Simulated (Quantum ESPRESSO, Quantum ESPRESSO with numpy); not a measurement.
# NaI: electron mobility, acoustic against temperature, fitted and tested on a withheld row

System: NaI, 1 Na and 1 I in the cell, space group Fm-3m. Cell as run: a = 4.577, b = 4.577, c = 4.577 Å, angles 60.0, 60.0, 60.0°, 2 atoms. From the study “NaI: polar coupling, polarons and model mobilities”.

Method: DFT PBEsol, scalar-relativistic, plane waves, PseudoDojo norm-conserving pseudopotentials (Quantum ESPRESSO 7.5). Settings shared by all rows: cutoff 88 Ry, fixed occupations. The continuum model cannot tell whether a carrier traps itself on a few atoms, as holes do in many halides and oxides. Two models stand side by side: the polaron model dresses the carrier and counts polar modes alone, while the relaxation-time model keeps the bare mass and adds acoustic and impurity scattering, so their mobilities need not agree. Hellwarth's formula also reads low where kT is well under the phonon energy, by about 3kT/2ħω. These are closed-form models on parabolic, isotropic bands, good for trends.

Models at n = N_ionised = 1e16 cm^-3; no intervalley or optical deformation scattering.

Computed values, one withheld:

```csv
temperature (K),"electron mobility, acoustic (cm²/Vs)"
100,142000
150,77600
200,?
300,27400
400,17800
500,12800
700,7700
```

Q: Fit the rows given and predict the electron mobility, acoustic at temperature = 200 K.

**Law.** Phonon-limited mobilities often follow a power of the temperature over a limited range, a straight line of ln μ against ln T. Only rows from 200 K up are used. In symbols, ln μ = c0 + c1 ln T, with electron mobility, acoustic in cm²/Vs.

**Fit.** Least squares on 4 rows: the means are 6.11525 for ln T and 9.60287 for ln μ; the sums about the means are Sxx = 0.384441 and Sxy = -0.575466. So c1 = Sxy/Sxx = -1.4969 and c0 = 9.60287 − c1 × 6.11525 = 18.757.

```csv
temperature (K),ln T,ln μ,computed,fit,computed − fit
300,5.7038,10.2183,27400,27418.7,-18.7
400,5.9915,9.7870,17800,17824.4,-24.4
500,6.2146,9.4572,12800,12763.8,36.2
700,6.5511,8.9490,7700,7713.0,-13.0
```

The exponent is c1 = -1.5, so μ goes as T^-1.5 over this range. This recovers the T^(−3/2) law that the deformation-potential formula has built in.

**Prediction.** At temperature = 200 K, ln T = 5.2983, the fit gives ln μ = 10.8260, so the law predicts 50310.8 cm²/Vs. The computed value is 50400 cm²/Vs, 89.2 above the prediction (0.2 % of it). The row lies beyond the fitted rows, so this is an extrapolation.

Measured cost of this study's runs, whether or not they are used above (PBEsol, NaI, 2 atoms, cutoff 88 Ry), on shared hosts:

| program | run | k-mesh | dense mesh | hardware | runs | wall time |
| --- | --- | --- | --- | --- | --- | --- |
| Quantum ESPRESSO's pw.x | SCF | 6×6×6 | – | 4 MPI ranks of Arm Neoverse V1 | 8 | 5.8 to 13 s each |
| Quantum ESPRESSO's pw.x | states at fixed density | 18×18×18 | 18×18×18 | 4 MPI ranks of Arm Neoverse V1 | 1 | 60 s |
| Quantum ESPRESSO's pw.x | bands at fixed density | – | – | 4 MPI ranks of Arm Neoverse V1 | 7 | 2 to 54 s each |
| Quantum ESPRESSO's ph.x | phonons by linear response | 6×6×6 | – | 4 MPI ranks of Arm Neoverse V1 | 1 | 2.2 min |
| Quantum ESPRESSO's dynmat.x | zone-centre modes, IR and Raman | 6×6×6 | – | 1 thread of Arm Neoverse V1 | 2 | 0.46 to 0.47 s each |

Each time is that of one step. Some steps read the files of earlier runs, which need not all be listed here.

[Launcher and loader lines and one remark on files are left out of these logs.]

[Logs are printed without paths, hosts, clocks, repeated set-up lines and the standing remarks that a program may print on its own settings, such as how far it seeks lower states.]

[Hosts, paths, dates, database ids (printed as entryN), source tags and the programs' standing remarks are cut or masked in the printed files.]
